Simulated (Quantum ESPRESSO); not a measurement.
# CdSe: band edges, effective masses and transport, part 2 of 5

Wanted: the gap, valleys, effective masses and constant-relaxation-time transport of CdSe.

Quantum ESPRESSO 7.5; DFT LDA, scalar-relativistic, plane waves, GBRV ultrasoft pseudopotentials.

So far, gap on the ground-state mesh (eV): step 2 (a first look on a coarse mesh) 0.242.

**3. Relaxing the structure**

Gaps and masses hang on the geometry, which is therefore relaxed at this level first.

The input, relax.in:

```
&CONTROL
  calculation   = 'vc-relax'
  prefix        = 'x'
  outdir        = './tmp'
  pseudo_dir    = './pseudo'
  tprnfor       = .true.
  tstress       = .true.
  forc_conv_thr = 2.0d-05
  etot_conv_thr = 1.0d-07
  nstep         = 40
/
&SYSTEM
  ibrav       = 0
  nat         = 2
  ntyp        = 2
  ecutwfc     = 40.0
  ecutrho     = 240.0
  occupations = 'smearing'
  smearing    = 'gaussian'
  degauss     = 0.002
/
&ELECTRONS
  conv_thr         = 1.0d-11
  mixing_beta      = 0.7
  electron_maxstep = 100
/
&IONS
/
&CELL
  press_conv_thr = 0.1
/
ATOMIC_SPECIES
 Cd    112.4140  Cd.upf
 Se     78.9710  Se.upf
CELL_PARAMETERS angstrom
     0.000000000    3.070271000    3.070271000
     3.070271000    0.000000000    3.070271000
     3.070271000    3.070271000    0.000000000
ATOMIC_POSITIONS crystal
 Cd     0.000000000   0.000000000   0.000000000
 Se     0.750000000   0.750000000   0.750000000
K_POINTS automatic
 10 10 10 0 0 0
```

The run is started by

```console
$ OMP_NUM_THREADS=1 mpirun -n 4 pw.x -nk 4 -in relax.in > relax.out
```

The program printed:

```text
[banner, memory and clock lines left out]
Program PWSCF v.7.5

     Message from routine setup:
     using ibrav=0 with symmetry is DISCOURAGED, use correct ibrav instead

     G-vector sticks info

     bravais-lattice index     =            0
     lattice parameter (alat)  =       8.2052  a.u.
     unit-cell volume          =     390.6220 (a.u.)^3
     number of atoms/cell      =            2
     number of atomic types    =            2
     number of electrons       =        18.00
     number of Kohn-Sham states=           13
     kinetic-energy cutoff     =      40.0000  Ry
     charge density cutoff     =     240.0000  Ry
     scf convergence threshold =      1.0E-11
     mixing beta               =       0.7000
     number of iterations used =            8  plain     mixing
     energy convergence thresh.=      1.0E-07
     force convergence thresh. =      2.0E-05
     press convergence thresh. =      1.0E-01
     Exchange-correlation= SLA  PZ   NOGX NOGC
                           (   1   1   0   0   0   0   0)
     nstep                     =           40

     celldm(1)=   8.205227  celldm(2)=   0.000000  celldm(3)=   0.000000
     celldm(4)=   0.000000  celldm(5)=   0.000000  celldm(6)=   0.000000

     crystal axes: (cart. coord. in units of alat)
               a(1) = (   0.000000   0.707107   0.707107 )
               a(2) = (   0.707107   0.000000   0.707107 )
               a(3) = (   0.707107   0.707107   0.000000 )

     reciprocal axes: (cart. coord. in units 2 pi/alat)
               b(1) = ( -0.707107  0.707107  0.707107 )
               b(2) = (  0.707107 -0.707107  0.707107 )
               b(3) = (  0.707107  0.707107 -0.707107 )

     PseudoPot. # 1 for Cd read from file:
     ./pseudo/Cd.upf
     Pseudo is Ultrasoft + core correction, Zval = 12.0
     Using radial grid of  889 points,  6 beta functions with:
                l(1) =   0
                l(2) =   0
                l(3) =   1
                l(4) =   1
                l(5) =   2
                l(6) =   2
     Q(r) pseudized with  6 coefficients,  rinner =    1.000   1.000   1.000
                                                       1.000   1.000

     PseudoPot. # 2 for Se read from file:
     ./pseudo/Se.upf
     Pseudo is Ultrasoft + core correction, Zval =  6.0
     Using radial grid of  877 points,  6 beta functions with:
                l(1) =   0
                l(2) =   0
                l(3) =   1
                l(4) =   1
                l(5) =   2
                l(6) =   2
     Q(r) pseudized with  8 coefficients,  rinner =    1.300   1.300   1.300
                                                       1.300   1.300

     atomic species   valence    mass     pseudopotential
     Cd               12.00   112.41400     Cd( 1.00)
     Se                6.00    78.97100     Se( 1.00)

     24 Sym. Ops. (no inversion) found

   Cartesian axes

     site n.     atom                  positions (alat units)
         1        Cd     tau(   1) = (   0.0000000   0.0000000   0.0000000  )
         2        Se     tau(   2) = (   1.0606602   1.0606602   1.0606602  )

     number of k points=    47  Gaussian smearing, width (Ry)=  0.0020
                       cart. coord. in units 2pi/alat
        k(    1) = (   0.0000000   0.0000000   0.0000000), wk =   0.0020000
        k(    2) = (   0.0707107   0.0707107  -0.0707107), wk =   0.0160000
        k(    3) = (   0.1414214   0.1414214  -0.1414214), wk =   0.0160000
        k(    4) = (   0.2121320   0.2121320  -0.2121320), wk =   0.0160000
        k(    5) = (   0.2828427   0.2828427  -0.2828427), wk =   0.0160000
        k(    6) = (  -0.3535534  -0.3535534   0.3535534), wk =   0.0080000
        k(    7) = (   0.1414214  -0.0000000   0.0000000), wk =   0.0120000
        k(    8) = (   0.2121320   0.0707107  -0.0707107), wk =   0.0480000
        k(    9) = (   0.2828427   0.1414214  -0.1414214), wk =   0.0480000
        k(   10) = (   0.3535534   0.2121320  -0.2121320), wk =   0.0480000
        k(   11) = (  -0.2828427  -0.4242641   0.4242641), wk =   0.0480000
        k(   12) = (  -0.2121320  -0.3535534   0.3535534), wk =   0.0480000
        k(   13) = (  -0.1414214  -0.2828427   0.2828427), wk =   0.0480000
        k(   14) = (  -0.0707107  -0.2121320   0.2121320), wk =   0.0480000
        k(   15) = (   0.0000000  -0.1414214   0.1414214), wk =   0.0240000
        k(   16) = (   0.2828427  -0.0000000   0.0000000), wk =   0.0120000
[...]
Dense  grid:    24357 G-vectors     FFT dimensions: (  45,  45,  45)

     Smooth grid:    13371 G-vectors     FFT dimensions: (  36,  36,  36)

     Check: negative core charge=   -0.000001

     Initial potential from superposition of free atoms

     starting charge      17.4999, renormalised to      18.0000

     negative rho (up, down):  2.114E-02 0.000E+00
     Starting wfcs are   13 randomized atomic wfcs

     per-process dynamical memory:    42.2 Mb

     Self-consistent Calculation

     iteration #  1     ecut=    40.00 Ry     beta= 0.70
     Davidson diagonalization with overlap
     ethr =  1.00E-02,  avg # of iterations =  3.5

     Threshold (ethr) on eigenvalues was too large:
     Diagonalizing with lowered threshold

     Davidson diagonalization with overlap
     ethr =  4.91E-04,  avg # of iterations =  2.0

     negative rho (up, down):  2.034E-02 0.000E+00

     total energy              =    -157.74549639 Ry
     estimated scf accuracy    <       0.08750822 Ry

     iteration #  2     ecut=    40.00 Ry     beta= 0.70
     Davidson diagonalization with overlap
     ethr =  4.86E-04,  avg # of iterations =  2.0

     negative rho (up, down):  2.091E-02 0.000E+00

     total energy              =    -157.77391256 Ry
     estimated scf accuracy    <       0.04790499 Ry

     iteration #  3     ecut=    40.00 Ry     beta= 0.70
     Davidson diagonalization with overlap
     ethr =  2.66E-04,  avg # of iterations =  2.1

     negative rho (up, down):  2.104E-02 0.000E+00

     total energy              =    -157.78377406 Ry
     estimated scf accuracy    <       0.00046784 Ry

     iteration #  4     ecut=    40.00 Ry     beta= 0.70
     Davidson diagonalization with overlap
     ethr =  2.60E-06,  avg # of iterations =  5.5

     negative rho (up, down):  2.106E-02 0.000E+00

     total energy              =    -157.78396586 Ry
     estimated scf accuracy    <       0.00011321 Ry

     iteration #  5     ecut=    40.00 Ry     beta= 0.70
     Davidson diagonalization with overlap
     ethr =  6.29E-07,  avg # of iterations =  3.2

     negative rho (up, down):  2.108E-02 0.000E+00

[...]
k(   43) = (   0.0000000  -0.4331174   0.5774899), wk =   0.0480000
        k(   44) = (  -0.7218624   0.1443725   0.0000000), wk =   0.0240000
        k(   45) = (  -0.1443725  -0.4331174   0.7218624), wk =   0.0480000
        k(   46) = (  -0.0721862  -0.3609312   0.6496762), wk =   0.0480000
        k(   47) = (  -0.7218624   0.2887450   0.0000000), wk =   0.0240000

     Dense  grid:    23049 G-vectors     FFT dimensions: (  40,  40,  40)

     Smooth grid:    12507 G-vectors     FFT dimensions: (  36,  36,  36)

     Check: negative core charge=   -0.000001

     Initial potential from superposition of free atoms

     starting charge      17.4999, renormalised to      18.0000

[...]
Starting wfcs are   13 randomized atomic wfcs

     per-process dynamical memory:    44.7 Mb

     Self-consistent Calculation

[...]
total energy              =    -157.78648318 Ry
[...]
iteration #  7     ecut=    40.00 Ry     beta= 0.70
     Davidson diagonalization with overlap
     ethr =  2.49E-09,  avg # of iterations =  5.8

[...]
total energy              =    -157.78648383 Ry
     estimated scf accuracy    <       0.00000042 Ry

     iteration #  8     ecut=    40.00 Ry     beta= 0.70
     Davidson diagonalization with overlap
     ethr =  2.34E-09,  avg # of iterations =  1.0

[...]
total energy              =    -157.78648371 Ry
     estimated scf accuracy    <       0.00000018 Ry

     iteration #  9     ecut=    40.00 Ry     beta= 0.70
     Davidson diagonalization with overlap
     ethr =  1.03E-09,  avg # of iterations =  2.0

     negative rho (up, down):  2.192E-02 0.000E+00

     total energy              =    -157.78648377 Ry
     estimated scf accuracy    <          9.6E-09 Ry

     iteration # 10     ecut=    40.00 Ry     beta= 0.70
     Davidson diagonalization with overlap
     ethr =  5.31E-11,  avg # of iterations =  3.5

     negative rho (up, down):  2.192E-02 0.000E+00

     total energy              =    -157.78648377 Ry
     estimated scf accuracy    <          7.2E-10 Ry

     iteration # 11     ecut=    40.00 Ry     beta= 0.70
     Davidson diagonalization with overlap
     ethr =  4.01E-12,  avg # of iterations =  4.8

     negative rho (up, down):  2.192E-02 0.000E+00

     total energy              =    -157.78648377 Ry
     estimated scf accuracy    <          8.6E-11 Ry

     iteration # 12     ecut=    40.00 Ry     beta= 0.70
     Davidson diagonalization with overlap
     ethr =  4.78E-13,  avg # of iterations =  3.6

     negative rho (up, down):  2.192E-02 0.000E+00

     total energy              =    -157.78648377 Ry
     estimated scf accuracy    <          3.6E-11 Ry

     iteration # 13     ecut=    40.00 Ry     beta= 0.70
     Davidson diagonalization with overlap
     ethr =  1.99E-13,  avg # of iterations =  2.0

     negative rho (up, down):  2.192E-02 0.000E+00

     total energy              =    -157.78648377 Ry
     estimated scf accuracy    <          9.4E-13 Ry

     iteration # 14     ecut=    40.00 Ry     beta= 0.70
     Davidson diagonalization with overlap
     ethr =  1.00E-13,  avg # of iterations =  1.1

     negative rho (up, down):  2.192E-02 0.000E+00

     End of self-consistent calculation

          k = 0.0000 0.0000 0.0000 (  1471 PWs)   bands (ev):

[...]
k = 0.2887 0.1444-0.1444 (  1571 PWs)   bands (ev):

[...]
k = 0.3609 0.2166-0.2166 (  1572 PWs)   bands (ev):

[...]
k = 0.0000-0.1444 0.1444 (  1550 PWs)   bands (ev):

[...]
k = 0.2887-0.0000 0.0000 (  1559 PWs)   bands (ev):

[...]
k = 0.3609 0.0722-0.0722 (  1568 PWs)   bands (ev):

[...]
k = 0.4331 0.1444-0.1444 (  1573 PWs)   bands (ev):

[...]
k = 0.0000-0.2887 0.2887 (  1558 PWs)   bands (ev):

[...]
k = 0.4331-0.0000 0.0000 (  1572 PWs)   bands (ev):

[...]
k = 0.5053 0.0722-0.0722 (  1571 PWs)   bands (ev):

[...]
k = 0.5775-0.0000 0.0000 (  1584 PWs)   bands (ev):

[...]
k = 0.0000-0.5775 0.5775 (  1596 PWs)   bands (ev):

[...]
k =-0.7219 0.0000 0.0000 (  1588 PWs)   bands (ev):

[...]
k = 0.2887 0.1444-0.0000 (  1562 PWs)   bands (ev):

[...]
k = 0.3609 0.2166-0.0722 (  1569 PWs)   bands (ev):

[...]
k =-0.2166-0.3609 0.5053 (  1566 PWs)   bands (ev):

[...]
k = 0.4331 0.1444-0.0000 (  1567 PWs)   bands (ev):

[...]
k =-0.2166-0.5053 0.6497 (  1572 PWs)   bands (ev):

[...]
k =-0.1444-0.4331 0.5775 (  1565 PWs)   bands (ev):

[...]
k =-0.0722-0.3609 0.5053 (  1567 PWs)   bands (ev):

[...]
k = 0.0000-0.2887 0.4331 (  1568 PWs)   bands (ev):

    -7.0476  -2.4710  -2.4627  -2.2513  -2.1805  -1.9741   1.5611   3.1944
     4.3417   9.3272  10.7242  11.3304  13.1916

          k =-0.1444-0.5775 0.7219 (  1573 PWs)   bands (ev):

    -6.9717  -2.4198  -2.3825  -2.3170  -2.1440  -1.8877   1.3602   3.3322
     3.5431   8.9503   9.4741  12.8945  14.7270

          k =-0.0722-0.5053 0.6497 (  1572 PWs)   bands (ev):

    -6.9376  -2.4259  -2.3774  -2.2789  -2.1584  -1.7412   1.1614   2.9239
     3.4843   9.2306  10.1061  12.7564  13.9695

          k = 0.0000-0.4331 0.5775 (  1569 PWs)   bands (ev):

    -6.9425  -2.4412  -2.3914  -2.2448  -2.1801  -1.7040   1.1497   2.6698
     3.6938   9.4576  10.7752  12.3901  13.5099

          k =-0.7219 0.1444 0.0000 (  1580 PWs)   bands (ev):

    -6.9244  -2.4155  -2.3509  -2.2994  -2.1417  -1.7619   1.1038   3.2453
     3.2595   8.8070   9.4452  13.9456  14.2432

          k =-0.1444-0.4331 0.7219 (  1562 PWs)   bands (ev):

    -6.9586  -2.4273  -2.4157  -2.2552  -2.1736  -1.7685   1.2393   2.9129
     3.5846  10.0150  10.2468  11.5827  14.0206

          k =-0.0722-0.3609 0.6497 (  1578 PWs)   bands (ev):

    -6.9377  -2.4280  -2.4011  -2.2349  -2.1891  -1.6933   1.1524   2.8028
     3.4112  10.1387  10.5671  11.7281  13.3084

          k =-0.7219 0.2887 0.0000 (  1584 PWs)   bands (ev):

    -6.9250  -2.4136  -2.3919  -2.2501  -2.1786  -1.6808   1.1493   3.0215
     3.0447  10.0439  10.2560  12.2819  13.0457

     the Fermi energy is     5.5542 ev

!    total energy              =    -157.78648377 Ry
     estimated scf accuracy    <          1.8E-14 Ry
     smearing contrib. (-TS)   =      -0.00000000 Ry
     internal energy E=F+TS    =    -157.78648377 Ry

     The total energy is F=E-TS. E is the sum of the following terms:
     one-electron contribution =     -39.93343002 Ry
     hartree contribution      =      33.21139131 Ry
     xc contribution           =     -68.30074551 Ry
     ewald contribution        =     -82.76369955 Ry

     convergence has been achieved in  14 iterations

     negative rho (up, down):  2.192E-02 0.000E+00

     Forces acting on atoms (cartesian axes, Ry/au):

     atom    1 type  1   force =     0.00000000    0.00000000   -0.00000000
     atom    2 type  2   force =    -0.00000000    0.00000000    0.00000000

     Total force =     0.000000     Total SCF correction =     0.000000

     Computing stress (Cartesian axis) and pressure

     negative rho (up, down):  2.192E-02 0.000E+00
          total   stress  (Ry/bohr**3)                   (kbar)     P=       -1.40
  -0.00000952   0.00000000  -0.00000000           -1.40        0.00       -0.00
   0.00000000  -0.00000952   0.00000000            0.00       -1.40        0.00
  -0.00000000   0.00000000  -0.00000952           -0.00        0.00       -1.40

     XML data file, charge density, pseudopotentials, collected wavefunctions
```

The job ended after 46 s (4 MPI ranks of Arm Neoverse V1, shared host; peak memory 0.08 GiB).

The steps of the relaxation:

| step | energy less that of the first step (eV) | largest force (eV/Å) | volume (Å³) |
| --- | --- | --- | --- |
| 1 | 0.0000 | 0.0000 | 57.88 |
| 2 | -0.0170 | 0.0000 | 56.93 |
| 3 | -0.0330 | 0.0000 | 55.52 |
| 4 | -0.0369 | 0.0000 | 54.32 |
| 5 | -0.0369 | 0.0000 | 54.41 |
| 6 | -0.0369 | 0.0000 | 54.41 |
| 7 | -0.0339 | 0.0000 | 54.41 |

| conventional cell, symmetrised | before | after | change |
| --- | --- | --- | --- |
| a (Å) | 6.141 | 6.015 | -2.0 % |
| b (Å) | 6.141 | 6.015 | -2.0 % |
| c (Å) | 6.141 | 6.015 | -2.0 % |
| volume (Å³/atom) | 28.94 | 27.20 | -6.0 % |

Final coordinates:

```
Cd Se
1.0
     0.00000    3.00751    3.00751
     3.00751    0.00000    3.00751
     3.00751    3.00751    0.00000
Cd Se
1 1
Direct
  0.00000 0.00000 0.00000
  0.75000 0.75000 0.75000
```

Numbers from this step:

```yaml
free_energy: -2146.7945 eV
energy_per_atom: -1073.3972 eV
volume_per_atom: 27.20 Å³
pressure: -0.1400 GPa
gap_on_the_ground_state_mesh: 0.3647 eV
```

The cell shrank by 6.0 % in volume.

(Continued in part 3 of 5.)

[Launcher and loader lines and one remark on files are left out of these logs.]

[Logs are printed without paths, hosts, clocks, repeated set-up lines and the standing remarks that a program may print on its own settings, such as how far it seeks lower states.]

[Hosts, paths, dates, database ids (printed as entryN), source tags and the programs' standing remarks are cut or masked in the printed files.]
